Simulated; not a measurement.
# LiF (Fm-3m): Sr_Li, q = −1, part 2 of 2

Wanted: the geometry of Sr_Li at charge −1 in LiF (Fm-3m), and the states that it brings. We take a cell of 54 host atoms with 1 Li taken out and 1 Sr put in.

Plane-wave PAW DFT, PBEsol; relaxation and single points of a defect supercell at fixed charge in a uniform background.

So far: The structure; Geometry, PBEsol.

### Step 3. Single point on the relaxed structure

Level of this step: plane-wave PAW DFT, PBEsol; single point of a charged defect supercell on the structure relaxed with PBEsol; PAW set soft_1.

The relaxed structure is kept and the sampling changed to a 2×2×2 shifted mesh. This run also reports how far each state near the gap is spread.

The sampling is now a 2×2×2 shifted mesh.

qm1.point/input.yaml

```yaml
crystal:
  checkpoint: "../qm1.relax.run"
  host: checkpoint
total_charge: -1
basis:
  ecutwfc: 420
  xc_grid: 2
hamiltonian:
  xc: pbesol
  pseudopotentials: { kind: paw, paw: { folder: soft_1 }, xc_functional: pbe }
kpoints:
  mp_grid: { grid: [2, 2, 2], shift: [0.5, 0.5, 0.5] }
scf:
  occupations: { method: fermi_dirac, width: 0.01 }
  max_iter: 100
output:
  forces: true
  eigenvalues: true
  charged_corrections:
    epsilon: 2.09
    static_epsilon: 9.46
    defect_position: [0.666667, 0.666667, 0.333333]
  eigenstates: { localisation: true }
  populations: true
  band_densities: [{ bands: [v1, v1] }, { bands: [c1, c1] }]
  write_density: true
  write_potential: true
  volumetric_format: npy
checkpoint:
  read: "../qm1.relax.run"
  write: "../qm1.point.run"
  compress: false
  write_wavefunctions: false
  write_every: 100000
```

Run with:

```bash
$ dft run input.yaml --threads 4 --pin off --max-ram 7536MiB --backend cpu --events-out ev --progress --plain --runs-dir out
```

Numbers of over 12 decimals in the logs are rounded to 6 here.

Output:

```text
[...]
crystal.checkpoint: the structure is that of <dir>, a `relax` run, at its step 11: its result, under pbesol at a charge of -1 e; 54 atoms read, 0 with a starting moment; crystal.structure_sha256 for this input is
[...]
Crystal: 54 atoms, lattice volume = 434.138 Å³
Basis set: ecut = 420 eV, 8441 PW (Γ), exchange–correlation on 120×120×120 points (8 copies of the dense FFT grid, shifted against one another)
Bands: 193, of which v1, the nominal top of the filled ones, is band 139 counted from 1 (138 counted from 0)
Symmetry: 1 space group operations
[...]
k-points: 4 of 8 (time reversal used)
[...]
Stability of the state it starts from, as read at its close in the unpolarized treatment: not read negative (Ritz values of 1 − χ₀K, real part plus size of imaginary part, from 1.1 to 1.7, by its mixing steps under no symmetry)
[...]
iter 1 solved again at ethr=1.04e-5 eV; its pass at ethr=3.10e-3 eV (dr2=2.90e-2 eV) is discarded
SCF iter   1: F=—  HF=-30450.447089 eV  |F-HF|=—  |Δ(HF+E_count)|=         —  Δρ=1.83e-3  dr2=4.09e-2  ethr=1.04e-5  ⟨swp⟩=15.0  Hψ=5969  notcnv=0  defer=2
eigensolver tolerance schedule calibrated: the retry pair's looser diagonalisation under-reported the residual by θ = 0.29 (0.12/decade); [...]
[...]
SCF iter   2: F=—  HF=-30450.436974 eV  |F-HF|=—  |Δ(HF+E_count)|=   1.01e-2  Δρ=8.90e-4  dr2=9.21e-3  ethr=1.04e-5  ⟨swp⟩=3.0  Hψ=930  notcnv=0  defer=198
[...]
SCF iter   8: F=-30450.434469 eV  HF=-30450.434469 eV  |F-HF|=1.64e-8  |Δ(HF+E_count)|=   1.21e-8  Δρ=2.81e-6  dr2=2.69e-8  ethr=2.60e-11  ⟨swp⟩=19.2  Hψ=6748  notcnv=0
SCF 1 converged in 8 iterations: F = -30450.434469 eV  dr2 = 2.69e-8
[...]
SCF converged after 8 iterations
Free energy (F): -30450.434469 eV
[...]
Internal energy: -30450.434469 eV  (E = F + TS)
E sigma→0 (E₀):  -30450.434469 eV
Fermi energy:    10.692645 eV
[...]
--- Forces (eV/Å), atoms counted from 1 ---
  atom   1  Li     0.00319952     0.00013161    -0.02366621
  atom   2  F     -0.00861469    -0.02933474     0.01230620
  [... 6 atoms left out ...]
  atom   9  Li     0.07974488    -0.06954750     0.04610762
  [... 5 atoms left out ...]
  atom  15  Li    -0.02933938    -0.04750645    -0.03899656
  [... 12 atoms left out ...]
  atom  28  F     -0.02748778     0.06205940    -0.09402537
  [... 3 atoms left out ...]
  atom  32  F     -0.03283474    -0.09953895     0.06814834
  atom  33  Li     0.02940827     0.04446119     0.03839838
  atom  34  F      0.07253831     0.00763510     0.00538468
  [... 9 atoms left out ...]
  atom  44  F     -0.07976324    -0.01220124    -0.00634705
  [... 1 atom left out ...]
  atom  46  F      0.03322267     0.10491551    -0.06893054
  [... 3 atoms left out ...]
  atom  50  F      0.02359167    -0.05953868     0.09965370
  atom  51  Sr    -0.00587624     0.00658525     0.00206430
  [... 3 atoms left out ...]
  max |Σ_I F_I| component: 5.00e-5 eV/Å
--- Charged-cell corrections in eV (Makov–Payne, q = -1.000 e, ε = 2.090 of the electrons, 9.460 with the ions) ---
[...]
E_corr1          = +1.314032  (monopole, q²α_M/2εL)
  F Makov-Payne    = n/a  (the rows are of the electrons' constant alone; dft place-levels tells what screens the charge)
[...]
--- Band table (eV) ---
[...]
[... further k-points left out ...]
--- Löwdin populations: 54 sites ---
  site symbol       q [e]
     0     Li      2.2258
     1      F      7.7289
  [... 6 atoms left out ...]
     8     Li      2.3280
  [... 5 atoms left out ...]
    14     Li      2.3215
  [... 12 atoms left out ...]
    27      F      7.7392
  [... 3 atoms left out ...]
    31      F      7.7391
    32     Li      2.3230
    33      F      7.7398
  [... 9 atoms left out ...]
    43      F      7.7395
  [... 1 atom left out ...]
    45      F      7.7388
  [... 3 atoms left out ...]
    49      F      7.7391
    50     Sr      8.5128
  [... 3 atoms left out ...]
  spilling = 0.007962 (of n_electrons = 278.000000)
--- Band densities, each state counted as filled ---
  window                                       electrons  max residual (eV)  cut levels
  bands: [v1, v1]                               2.000000             3.3e-9           0
  bands: [c1, c1]                               2.000000             1.5e-4           0
```

Run time: 28 s. Hardware: 4 threads of Arm Neoverse V1, shared host; peak memory 1.8 GiB.

Under PBEsol at a 2×2×2 shifted mesh the largest force component on this structure is 0.10 eV/Å, so it isn't at rest in these settings.

States next to the filling edge at the first k-point, on the run's own zero (eigenstates.tsv). The participation number counts the atoms that a state is spread over, of 54; bands count from 0.

```csv
spin,band,energy (eV),occupation,participation,largest share on,share
both,133,1.735,2.00,15.9,F16,0.14
both,134,1.750,2.00,17.1,F34,0.09
both,135,1.844,2.00,14.5,F44,0.13
both,136,1.905,2.00,10.9,F34,0.20
both,137,1.950,2.00,10.1,F50,0.16
both,138,10.000,2.00,16.6,Sr51,0.15
both,139,11.316,0.00,43.3,Sr51,0.06
both,140,11.648,0.00,21.5,Li13,0.08
both,141,11.792,0.00,7.2,Sr51,0.34
both,142,11.888,0.00,5.5,Sr51,0.40
both,143,12.140,0.00,43.1,Sr51,0.04
```

Under PBEsol at the first k-point of a 2×2×2 shifted mesh, the highest filled state is spread over 17 of 54 atoms, and the lowest empty one, 1.32 eV above it, is spread over 43 of 54 atoms.

Valence electrons by atom (Löwdin), nearest atoms first, with the excess over far atoms of the same element, which can also hold differences between inequivalent host sites (the log counts sites from 0):

| atom | distance from the centre (Å) | electrons | excess |
| --- | --- | --- | --- |
| Sr51 | 0.01 | 8.513 | - |
| F46 | 2.30 | 7.739 | 0.012 |
| F28 | 2.30 | 7.739 | 0.012 |
| F44 | 2.30 | 7.739 | 0.013 |
| F50 | 2.30 | 7.739 | 0.012 |
| F32 | 2.30 | 7.739 | 0.012 |
| F34 | 2.31 | 7.740 | 0.013 |
| Li15 | 2.94 | 2.321 | 0.094 |

Smooth density of the highest filled band in the ac plane at fractional y = 0.667, through the centre, with atoms of Li and Sr within 0.45 Å of it.

Ten steps, logarithmic in the rise over the least value, from '_' (0.00 Å⁻³) to '@' (0.10 Å⁻³), each cell a mean:
```
****--........__....__________..::......::--::::
==++--____....__________________..____........__
__....__________________________________________
________________________________________________
________________________________________________
____________----__........______________________
__........__++##==..::::....__::::____________..
......::::::--**++--==--::::....::..__________::
......::::--====**++**++==::::....______________
__....::--==++**########++--::..........________
__....::--==++##%%%%@@%%##==::......::::....____
____....::==++##%%@@@@@@%%**::____..::::::....__
______....--++##%%@@@@@@@@##--====..::--==--::__
__________..--**%%@@@@@@@@%%==####==--++++++--__
==::________--==**%%@@@@@@@@**##%%++==**##**++::
****::______++##**##%%%%%%%%++**##==**%%%%%%##++
++++::______::++++==######**--##%%==%%@@@@@@%%##
**--..________..::::++****++::##%%++##@@@@@@@@%%
##++--::..________..--====--..==**==**@@@@@@@@%%
%%**==--....________..::--::..__....==##@@@@@@@@
##**++--::....______....::::::..__..--**%%@@@@%%
##**++--::::..__________............--++##%%%%%%
**++==--::::..____________..__....::::==++**##**
++--::::::::....::..__________......::::--======
```
Columns run along a (8.5 Å), rows up along c (8.5 Å). Atoms in or near the plane, at fractional coordinates: Li at (0.02, 0.99), Li at (0.02, 0.33), Li at (0.99, 0.67), Li at (0.34, 0.00), Li at (0.32, 0.34), Li at (0.31, 0.68), Li at (0.67, 0.99), Sr at (0.67, 0.33), Li at (0.67, 0.68).

Smooth density of the lowest empty band in the ac plane at fractional y = 0.667, through the centre, with atoms of Li and Sr within 0.45 Å of it.

Ten steps, logarithmic in the rise over the least value, from '0' (0.02 × 1e-2 Å⁻³) to '9' (3.49 × 1e-2 Å⁻³), each cell a mean:
```
985666545424444343344445
665566553234444422344444
455555554434445544444444
555555555444445555444444
555555554444444555444444
455555554444443344444333
456665686444432223444324
646666588455432443444336
545677777666532122344434
345677888887542101234443
456677899998642211233444
555667899998741222234444
555667899998753443334444
555566689998777654345544
755555468998789866346655
875555687788669868657876
764555577467636769968888
865555555355533668878999
987665554444433454568999
987766555444432332268999
988766554444332222257999
988766544443332012357899
777766533344432101346777
866766556434443442345556
```
Columns run along a (8.5 Å), rows up along c (8.5 Å). Atoms in or near the plane, at fractional coordinates: Li at (0.02, 0.99), Li at (0.02, 0.33), Li at (0.99, 0.67), Li at (0.34, 0.00), Li at (0.32, 0.34), Li at (0.31, 0.68), Li at (0.67, 0.99), Sr at (0.67, 0.33), Li at (0.67, 0.68).

Valence density in the ac plane at fractional y = 0.667, through the centre, with atoms of Li and Sr within 0.45 Å of it. It is the smooth field of the valence electrons, not physical close to the nuclei.

Values in e/Å³, 13 rows by 16 columns, each cell a mean:
```
3.8 1.2 0.1 0.1 0.2 2.4 1.4 0.1 0.1 0.1 2.7 2.9 0.1 0.1 0.1 0.5
0.1 0.1 0.1 0.1 0.1 0.1 0.1 0.1 0.1 0.1 0.1 0.1 0.1 0.1 0.1 0.1
0.1 0.1 0.1 0.1 0.1 0.1 0.1 0.1 0.1 0.1 0.1 0.1 0.1 0.1 0.1 0.1
1.5 0.1 0.1 0.1 2.3 2.7 0.2 0.1 0.1 0.4 3.8 1.4 0.1 0.1 0.2 2.3
4.4 0.4 0.1 0.1 1.1 4.0 0.6 0.1 0.1 0.1 2.5 2.7 0.1 0.1 0.1 2.1
0.2 0.1 0.1 0.1 0.1 0.1 0.1 0.1 0.1 0.1 0.1 0.1 0.1 0.1 0.1 0.1
0.1 0.1 0.1 0.1 0.1 0.1 0.1 0.1 0.2 0.4 0.3 0.1 0.1 0.1 0.1 0.1
0.5 0.1 0.1 0.1 0.9 0.7 0.1 0.2 0.5 1.7 2.0 1.1 0.2 0.1 0.1 0.5
5.7 0.9 0.1 0.1 2.3 5.4 0.6 0.1 0.3 1.7 2.2 2.3 1.1 0.2 0.1 1.7
1.1 0.5 0.1 0.1 0.2 0.7 0.3 0.1 0.1 0.4 1.6 2.1 1.3 0.3 0.1 0.1
0.1 0.1 0.1 0.1 0.1 0.1 0.1 0.1 0.1 0.1 0.2 0.4 0.3 0.2 0.1 0.1
0.1 0.1 0.1 0.1 0.2 0.2 0.1 0.1 0.1 0.1 0.1 0.1 0.1 0.1 0.1 0.1
3.5 0.4 0.1 0.1 1.3 4.7 0.8 0.1 0.1 0.4 3.6 1.2 0.1 0.1 0.1 1.6
```
Columns run along a (8.5 Å), rows up along c (8.5 Å). Atoms in or near the plane, at fractional coordinates: Li at (0.02, 0.99), Li at (0.02, 0.33), Li at (0.99, 0.67), Li at (0.34, 0.00), Li at (0.32, 0.34), Li at (0.31, 0.68), Li at (0.67, 0.99), Sr at (0.67, 0.33), Li at (0.67, 0.68).

From the caveats of place-levels on the PBEsol run of this state at a 2×2×2 shifted mesh, each cut to its opening words:

- charge −1: it parts from the run at its places by a charge that spreads by about 3.2 Å along one vector (1.2 Å or more is wide), by its potential at epsilon 2.09, taken [...]
- charge −1: its alignment with the host at atomic sites is doubtful: the cell is too small to show whether the defect's potential has decayed: take a larger one

### Step 4. What came out

```
charge                                                                 : −1
total moment                                                           : none, the run has no spin polarisation
energy gained in the first finished relaxation of this state as set up : 5.11 eV, from the randomly displaced start
largest displacement from the ideal sites                              : 0.44 Å
neighbours of Sr51                                                     : F 2.30, F 2.30, F 2.30, F 2.30, F 2.30, F 2.31 Å
move of Sr51 off its site                                              : 0.01 Å
highest filled state at the first k-point                              : spread over 17 of 54 atoms
lowest empty state at the first k-point                                : 1.32 eV above it, spread over 43 of 54 atoms
```

What this shows: At charge −1 the cell relaxes by 5.11 eV from its start (a figure that depends in part on that start) in its first finished relaxation; after the last one (PBEsol) atoms stand up to 0.44 Å from the ideal sites; at the first k-point the highest filled state is spread over 17 of 54 atoms and the lowest empty one lies 1.32 eV above it. place-levels (PBEsol) holds charge −1 at 0 μB, and puts (0/−1) at 9.22 eV above the valence top, with a gap of 9.06 eV. The energy fell by 5.112 eV from the randomly displaced start; against the sites as typed, F34 ends farthest off, by 0.44 Å, once the mean shift is taken out. Against a neutral run at the same places, place-levels reads the difference in charge as wide (3.16 Å where it is widest against the cell, wide from 1.20 Å); the carrier so read can be that of either run. What this leaves open: the images are only 8.5 Å apart; PBEsol makes the gap too small and tends to spread out bound carriers; force components of up to 0.10 eV/Å remain in a run at the final settings.

[Logs are printed without paths, hosts, clocks, repeated set-up lines and the standing remarks that a program may print on its own settings, such as how far it seeks lower states.]

[Hosts, paths, dates, database ids (printed as entryN), source tags and the programs' standing remarks are cut or masked in the printed files.]

[A defect's name tells the site on which it was built; relaxed atoms can leave that site.]

[For some hosts the program warned that the k-mesh of the response run may be too coarse for force constants and the static dielectric constant; such warnings are not shown here.]
